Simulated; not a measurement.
# Where V_Ga-H puts its levels in the gap of Ga2O3 (R-3c)

Wanted: the transition levels of a complex in Ga2O3 (R-3c), from a cell of 80 host atoms with 1 Ga taken out and 1 H put in.

Program: an electronic-structure code. Level of theory: place-levels on PBEsol runs: charge-transition levels and formation energies with image-charge correction and potential alignment at the atomic sites; PAW set soft_1. Results are calculated unless marked as measured.

## 1. The structure

The cell holds 80 atoms: 31 Ga, 48 O and 1 H. Its edges and angles: a = 10.665 Å, b = 10.665 Å, c = 10.665 Å, α = 55.9°, β = 55.9°, γ = 55.9°. It derives from Ga2O3 (space group R-3c). Nearest the centre at fractional (0.572, 0.572, 0.572): H80 at 0.93 Å, O57 at 1.93 Å, O35 at 1.93 Å, O66 at 1.93 Å, O68 at 2.08 Å, O39 at 2.08 Å, O60 at 2.08 Å, Ga73 at 2.84 Å.

Coordinates:

```xyz
80
Lattice="5.0010 2.8873 8.9658 -5.0010 2.8873 8.9658 0.0000 -5.7747 8.9658" Properties=species:S:1:pos:R:3 pbc="T T T"
Ga    0.0000    0.0000   11.5084
Ga    0.0000    0.0000    8.6647
Ga    0.0000    0.0000    1.9403
Ga    0.0000    0.0000    4.7840
O     0.7571    1.5760    5.6036
O     0.9863   -1.4437    5.6036
O    -1.7434   -0.1323    5.6036
O    -0.7571   -1.5760    7.8451
O     1.7434    0.1323    7.8451
O    -0.9863    1.4437    7.8451
Ga    0.0000   -2.8873   15.9913
Ga    0.0000   -2.8873   13.1476
Ga    0.0000   -2.8873    6.4232
Ga    0.0000   -2.8873    9.2670
O     0.7571   -1.3114   10.0866
O     0.9863   -4.3310   10.0866
O    -1.7434   -3.0197   10.0866
O    -0.7571   -4.4633   12.3280
O     1.7434   -2.7550   12.3280
O    -0.9863   -1.4437   12.3280
Ga   -2.5005    1.4437   15.9913
Ga   -2.5005    1.4437   13.1476
Ga   -2.5005    1.4437    6.4232
Ga   -2.5005    1.4437    9.2670
O    -1.7434    3.0197   10.0866
O    -1.5142    0.0000   10.0866
O    -4.2439    1.3114   10.0866
O    -3.2576   -0.1323   12.3280
O    -0.7571    1.5760   12.3280
O    -3.4868    2.8873   12.3280
Ga   -2.5005   -1.4437   20.4742
Ga   -2.5005   -1.4437   17.6305
Ga   -2.5005   -1.4437   10.9061
Ga   -2.5005   -1.4437   13.7499
O    -1.7434    0.1323   14.5695
O    -1.5142   -2.8873   14.5695
O    -4.2439   -1.5760   14.5695
O    -3.2576   -3.0197   16.8109
O    -0.7571   -1.3114   16.8109
O    -3.4868    0.0000   16.8109
Ga    2.5005    1.4437   15.9913
Ga    2.5005    1.4437   13.1476
Ga    2.5005    1.4437    6.4232
Ga    2.5005    1.4437    9.2670
O     3.2576    3.0197   10.0866
O     3.4868    0.0000   10.0866
O     0.7571    1.3114   10.0866
O     1.7434   -0.1323   12.3280
O     4.2439    1.5760   12.3280
O     1.5142    2.8873   12.3280
Ga    2.5005   -1.4437   20.4742
Ga    2.5005   -1.4437   17.6305
Ga    2.5005   -1.4437   10.9061
Ga    2.5005   -1.4437   13.7499
O     3.2576    0.1323   14.5695
O     3.4868   -2.8873   14.5695
O     0.7571   -1.5760   14.5695
O     1.7434   -3.0197   16.8109
O     4.2439   -1.3114   16.8109
O     1.5142    0.0000   16.8109
Ga    0.0000    2.8873   20.4742
Ga    0.0000    2.8873   17.6305
Ga    0.0000    2.8873   10.9061
Ga    0.0000    2.8873   13.7499
O     0.7571    4.4633   14.5695
O     0.9863    1.4437   14.5695
O    -1.7434    2.7550   14.5695
O    -0.7571    1.3114   16.8109
O     1.7434    3.0197   16.8109
O    -0.9863    4.3310   16.8109
Ga    0.0000    0.0000   24.9572
Ga    0.0000    0.0000   22.1134
Ga    0.0000    0.0000   18.2328
O     0.7571    1.5760   19.0524
O     0.9863   -1.4437   19.0524
O    -1.7434   -0.1323   19.0524
O    -0.7571   -1.5760   21.2938
O     1.7434    0.1323   21.2938
O    -0.9863    1.4437   21.2938
H    -0.8395    0.0629   14.9952
```

Screening for the image-charge correction: ε∞ = (4.48, 4.48, 4.34), ε0 = (13.08, 13.08, 18.82), from a response run on this crystal (DFPT, PBEsol) at that run's own cell.

The cell's shortest repeat is 10.0 Å.

## 2. The runs of each charge state

Levels follow from differences of total energies between charge states, each relaxed by itself.

Each atom starts 0.05 Å or so off its site in a random direction. Forces are taken at one point at (¼, ¼, ¼). The cell holds 2 electrons more than the neutral one, with a uniform background that keeps it neutral on the whole.

The sampling was tested on the host first: at the k-points planned (1x1x1 shifted 0.25 0.25 0.25) its energy lies 0.008 eV an atom from the dense-mesh value, under the bound of 0.02 eV set for this test; that bounds the host's error, not the defect's.

One of the inputs; charge, spin and start change from state to state.

Input file qm2.relax/input.yaml:

```yaml
crystal:
  lattice:
    - [2.50051634, 1.4436738, 4.48291352]
    - [-2.50051634, 1.4436738, 4.48291352]
    - [0.0, -2.88734754, 4.48291354]
  atoms:
    - { symbol: Ga, position: [0.85572467, 0.85572467, 0.85572467] }
    - { symbol: Ga, position: [0.64427533, 0.64427533, 0.64427533] }
    - { symbol: Ga, position: [0.14427533, 0.14427533, 0.14427533] }
    - { symbol: Ga, position: [0.35572467, 0.35572467, 0.35572467] }
    - { symbol: O, position: [0.75, 0.4472156, 0.0527844] }
    - { symbol: O, position: [0.4472156, 0.0527844, 0.75] }
    - { symbol: O, position: [0.0527844, 0.75, 0.4472156] }
    - { symbol: O, position: [0.25, 0.5527844, 0.9472156] }
    - { symbol: O, position: [0.9472156, 0.25, 0.5527844] }
    - { symbol: O, position: [0.5527844, 0.9472156, 0.25] }
  supercell: [2, 2, 2]
  defects:
    - { vacancy: 72 }
    - { interstitial: { symbol: H, position: [0.477196, 0.645057, 0.550226] } }
total_charge: -2
basis:
  ecutwfc: 420
  xc_grid: 2
hamiltonian:
  xc: pbesol
  pseudopotentials: { kind: paw, paw: { folder: soft_1 }, xc_functional: pbe }
kpoints:
  mp_grid: { grid: [1, 1, 1], shift: [0.25, 0.25, 0.25] }
scf:
  occupations: { method: fixed }
  max_iter: 80
output:
  forces: true
  charged_corrections:
    epsilon: [4.48, 4.48, 4.34]
    static_epsilon: [13.08, 13.08, 18.82]
    defect_position: [0.572138, 0.572138, 0.572138]
relax:
  f_tol: 0.02
  max_steps: 80
  random_displacement: { amplitude: 0.05, seed: 120 }
checkpoint:
  write: "../qm2.relax.run"
  compress: false
  write_wavefunctions: true
  write_every: 100000
```

On the command line:

```console
$ dft run input.yaml --threads 4 --pin off --max-ram 15073MiB --backend cpu --events-out ev --progress --plain --runs-dir out
```

The relaxed structure is kept and the sampling changed to a 2×2×2 shifted mesh.

The run of this state that the levels use, under PBEsol:

Input file qm2.point/input.yaml:

```yaml
crystal:
  checkpoint: "../qm2.relax.run"
  host: checkpoint
total_charge: -2
basis:
  ecutwfc: 420
  xc_grid: 2
hamiltonian:
  xc: pbesol
  pseudopotentials: { kind: paw, paw: { folder: soft_1 }, xc_functional: pbe }
kpoints:
  mp_grid: { grid: [2, 2, 2], shift: [0.5, 0.5, 0.5] }
scf:
  occupations: { method: fermi_dirac, width: 0.01 }
  max_iter: 80
output:
  forces: true
  eigenvalues: true
  charged_corrections:
    epsilon: [4.48, 4.48, 4.34]
    static_epsilon: [13.08, 13.08, 18.82]
    defect_position: [0.572138, 0.572138, 0.572138]
  eigenstates: { localisation: true }
  populations: true
  band_densities: [{ bands: [v1, v1] }, { bands: [c1, c1] }]
  write_density: true
  write_potential: true
  volumetric_format: npy
checkpoint:
  read: "../qm2.relax.run"
  write: "../qm2.point.run"
  compress: false
  write_wavefunctions: false
  write_every: 100000
```

Relaxations under PBEsol at one point at (¼, ¼, ¼); times on 4 threads of Arm Neoverse V1, shared host:

```tsv
charge	moment (μB)	occupations	outcome	steps	largest displacement against the far atoms (Å)	time
−2	0	fixed	converged	6	0.37	2 min
−2	2	fixed	converged	8	0.35	8 min
−1	1	fixed	converged	8	0.34	9 min
0	0	fixed	converged	8	0.35	4 min
0	2	fixed	converged	8	0.35	11 min
+1	1	fixed	converged	8	0.37	8.3 min
```

Single points under PBEsol at a 2×2×2 shifted mesh; times on 4 threads of Arm Neoverse V1, shared host:

```tsv
charge	moment (μB)	occupations	outcome	time
−2	0	fermi-dirac	converged	2.4 min
−2	2	fermi-dirac	converged	6.4 min
−1	1	fermi-dirac	converged	6.6 min
0	0	fermi-dirac	converged	3.6 min
0	2	fermi-dirac	converged	7.9 min
+1	1	fermi-dirac	converged	6.9 min
```

Distances (Å) from the ideal centre to the nearest atoms after relaxation with PBEsol:

```tsv
charge	moment (μB)	1.	2.	3.	4.	5.	6.
−2	0	H 1.05	O 1.92	O 2.02	O 2.03	O 2.20	O 2.21
−2	2	H 1.05	O 1.92	O 2.03	O 2.04	O 2.20	O 2.20
−1	1	H 1.06	O 1.95	O 2.03	O 2.04	O 2.20	O 2.20
0	0	H 1.08	O 1.95	O 2.03	O 2.05	O 2.22	O 2.22
0	2	H 1.07	O 1.94	O 2.03	O 2.04	O 2.21	O 2.22
+1	1	H 1.07	O 1.92	O 2.02	O 2.03	O 2.24	O 2.26
```

## 3. Levels against the band edges, PBEsol

A charged cell interacts with its images and the background, and its potential has another zero than the host's. place-levels removes the first by a point-charge model, screened by the static dielectric constant since the ions have relaxed around the charge, and the second by comparing potentials at atoms far from the defect.

The host is a run of the defect-free crystal in the same cutoffs, grids and k-points, so that basis and sampling errors cancel in part in the differences. The host is run in a cell of 10 atoms on a matching mesh. Its band edges are searched through the zone by a band path, so the gap is smaller than, or equal to, that on the mesh. Chemical potentials are energies per atom of Ga (alpha-Ga (Cmce)) and H (H2 molecule), run with the same functional and cutoff.

Input file levels.point.yaml:

```yaml
host:
  run: host.point.run
states: [qm2.point.run, qm2_M2.point.run, qm1_M1.point.run, q0.point.run, q0_M2.point.run, qp1_M1.point.run]
geometry_from:
  qm2.point.run: qm2.relax.run
  qm2_M2.point.run: qm2_M2.relax.run
  qm1_M1.point.run: qm1_M1.relax.run
  q0.point.run: q0.relax.run
  q0_M2.point.run: q0_M2.relax.run
  qp1_M1.point.run: qp1_M1.relax.run
  host.point.run: host.relax.run
chemical_potentials:
  Ga:
    energy: -3743.205341
    dataset: <sha256 of the dataset>
  H:
    energy: -15.609228
    dataset: "<sha256 of the dataset>"
epsilon: [4.48, 4.48, 4.34]
static_epsilon: [13.08, 13.08, 18.82]
vertical:
  - { from: qm2.point.run, to: qm2.point_neutral.run }
  - { from: qm2_M2.point.run, to: qm2_M2.point_neutral.run }
  - { from: qm1_M1.point.run, to: qm1_M1.point_neutral.run }
  - { from: qp1_M1.point.run, to: qp1_M1.point_neutral.run }
```

On the command line:

```console
$ dft place-levels levels.point.yaml -- --threads 4 --pin off --max-ram 15073MiB
```

Numbers of over 12 decimals in the logs are rounded to 6 here.

What it wrote:

```text
[... repeated set-up lines and file paths are left out, and long positions are rounded to six places ...]
(+1/0) 0.072 eV beneath the valence edge, in the valence band
(0/-1) 0.318 eV above the valence edge, 2.380 eV under the conduction edge
(-1/-2) 0.716 eV above the valence edge, 1.982 eV under the conduction edge
formation energy of charge +1: +6.515 eV with the Fermi level at the valence edge
formation energy of charge 0: +6.443 eV with the Fermi level at the valence edge
formation energy of charge -1: +6.761 eV with the Fermi level at the valence edge
formation energy of charge -2: +7.477 eV with the Fermi level at the valence edge
vertical -2 to 0: no energy, since no alignment is typed
  the change from vertical[0].from (qm2.point.run) to vertical[0].to (qm2.point_neutral.run): by its potential at epsilon [4.48, 4.48, 4.34] it stands at 0.618 0.487 0.602, with an rms radius of about 4.2 Å (2.3 2.3 2.7 Å across the planes of the cell's [...]
vertical -2 to 0: no energy, since no alignment is typed
  the change from vertical[1].from (qm2_M2.point.run) to vertical[1].to (qm2_M2.point_neutral.run): by its potential at epsilon [4.48, 4.48, 4.34] it stands at 0.600 0.479 0.594, with an rms radius of about 5.7 Å (3.1 3.1 3.6 Å across the planes of the cell's [...]
vertical -1 to 0: no energy, since no alignment is typed
  the change from vertical[2].from (qm1_M1.point.run) to vertical[2].to (qm1_M1.point_neutral.run): by its potential at epsilon [4.48, 4.48, 4.34] it stands at 0.604 0.497 0.637, with an rms radius of about 4.6 Å (2.5 2.5 3.0 Å across the planes of the cell's [...]
vertical +1 to 0: no energy, since no alignment is typed
  the change from vertical[3].from (qp1_M1.point.run) to vertical[3].to (qp1_M1.point_neutral.run): by its potential at epsilon [4.48, 4.48, 4.34] it stands at 0.635 0.530 0.617, with an rms radius of about 3.5 Å (1.9 2.0 2.1 Å across the planes of the cell's [...]
  edges by pbesol, gap 2.698 eV; the host is sampled to repeats of 20.00 Å
  the defect's cells are sampled to repeats of 20.00 Å, like sampling
  charge +1: -143009.1774 eV with its correction of -0.233 eV, at epsilon [13.08, 13.08, 18.82], aligned at sites: -0.3858 eV, mean over 29 atomic sites at or beyond 5.00 Å from the defect at [0.5721, 0.5721, 0.5721], with +0.000000 for the charge's moments [...]
  charge 0: +0.000 eV for its dipole among its images, +0.000 omitted
  states[4] (q0_M2.point.run): levels filled in part (TS 0.007 eV): its energy is of no whole electron's
  charge -1: -142991.0284 eV with its correction of +0.482 eV, at epsilon [13.08, 13.08, 18.82], aligned at sites: -0.3286 eV, mean over 29 atomic sites at or beyond 5.00 Å from the defect at [0.5721, 0.5721, 0.5721], with +0.002371 for the charge's moments [...]
  states[2] (qm1_M1.point.run): levels filled in part (TS 0.005 eV): its energy is of no whole electron's
  charge -2: -142981.3609 eV with its correction of +1.216 eV, at epsilon [13.08, 13.08, 18.82], aligned at sites: -0.3018 eV, mean over 29 atomic sites at or beyond 5.00 Å from the defect at [0.5721, 0.5721, 0.5721], with +0.002859 for the charge's moments [...]
  charge 0: states[3] (q0.point.run) stands 0.135 eV higher, with a moment of 0.00 μB against 2.00
  states[3] (q0.point.run): levels filled in part (TS 0.015 eV): its energy is of no whole electron's
  charge -2: states[1] (qm2_M2.point.run) stands 3.654 eV higher, with a moment of 2.00 μB against 0.00
  states[1] (qm2_M2.point.run): levels filled in part (TS 0.005 eV): its energy is of no whole electron's
  of states[5] (qp1_M1.point.run): it parts from the run at its places by a charge that spreads by about 2.1 Å along one vector (1.4 Å or more is wide), by its potential at epsilon [4.48, 4.48, 4.34], taken for that of held ions (one typed too small widens [...]
  of states[4] (q0_M2.point.run): its displacements don't fall off away from the defect: farther atoms stand 0.016 Å off the host's places. [...]
  of states[2] (qm1_M1.point.run): it parts from the run at its places by a charge that spreads by about 3 Å along one vector (1.4 Å or more is wide), by its potential at epsilon [4.48, 4.48, 4.34], taken for that of held ions (one typed too small widens it), [...]
  of states[0] (qm2.point.run): it parts from the run at its places by a charge that spreads by about 2.7 Å along one vector (1.4 Å or more is wide), by its potential at epsilon [4.48, 4.48, 4.34], taken for that of held ions (one typed too small widens it), [...]
  of states[3] (q0.point.run): its displacements don't fall off away from the defect: farther atoms stand 0.019 Å off the host's places. [...]
  of states[1] (qm2_M2.point.run): it parts from the run at its places by a charge that spreads by about 3.6 Å along one vector (1.4 Å or more is wide), by its potential at epsilon [4.48, 4.48, 4.34], taken for that of held ions (one typed too small widens [...]
  of vertical[0].from (qm2.point.run): its displacements don't fall off away from the defect: farther atoms stand 0.024 Å off the host's places. [...]
  vertical[0].to (qm2.point_neutral.run): levels filled in part (TS 0.022 eV): its energy is of no whole electron's
  of vertical[0].to (qm2.point_neutral.run): its displacements don't fall off away from the defect: farther atoms stand 0.024 Å off the host's places. [...]
  vertical[1].from (qm2_M2.point.run): levels filled in part (TS 0.005 eV): its energy is of no whole electron's
  of vertical[1].from (qm2_M2.point.run): its moments are held at its close (magnetization.spin_locking), by a field of 2.022 eV a Bohr magneton, and its energy and levels are of the state that this holds: a run that lets them go can end lower; [...]
  vertical[1].to (qm2_M2.point_neutral.run): levels filled in part (TS 0.016 eV): its energy is of no whole electron's
  vertical[2].from (qm1_M1.point.run): levels filled in part (TS 0.005 eV): its energy is of no whole electron's
  of vertical[2].from (qm1_M1.point.run): it parts from the run at its places by a charge that spreads by about 3 Å along one vector (1.4 Å or more is wide), by its potential at epsilon [4.48, 4.48, 4.34], taken for that of held ions (one typed too small [...]
  vertical[2].to (qm1_M1.point_neutral.run): levels filled in part (TS 0.016 eV): its energy is of no whole electron's
  of vertical[3].from (qp1_M1.point.run): its displacements don't fall off away from the defect: farther atoms stand 0.023 Å off the host's places. [...]
  vertical[3].to (qp1_M1.point_neutral.run): levels filled in part (TS 0.015 eV): its energy is of no whole electron's
  of vertical[3].to (qp1_M1.point_neutral.run): its displacements don't fall off away from the defect: farther atoms stand 0.023 Å off the host's places. [...]
```

Run time: 0.72 s. Hardware: 4 threads of Arm Neoverse V1, shared host.

(Part 1 of 2 ends here.)

[Logs are printed without paths, hosts, clocks, repeated set-up lines and the standing remarks that a program may print on its own settings, such as how far it seeks lower states.]

[Hosts, paths, dates, database ids (printed as entryN), source tags and the programs' standing remarks are cut or masked in the printed files.]

[Where a table of states has a column of steps, it counts the stored structures, which are thinned; the runs took as many ionic steps or more.]

[A defect's name tells the site on which it was built; relaxed atoms can leave that site.]

[For some hosts the program warned that the k-mesh of the response run may be too coarse for force constants and the static dielectric constant; such warnings are not shown here.]
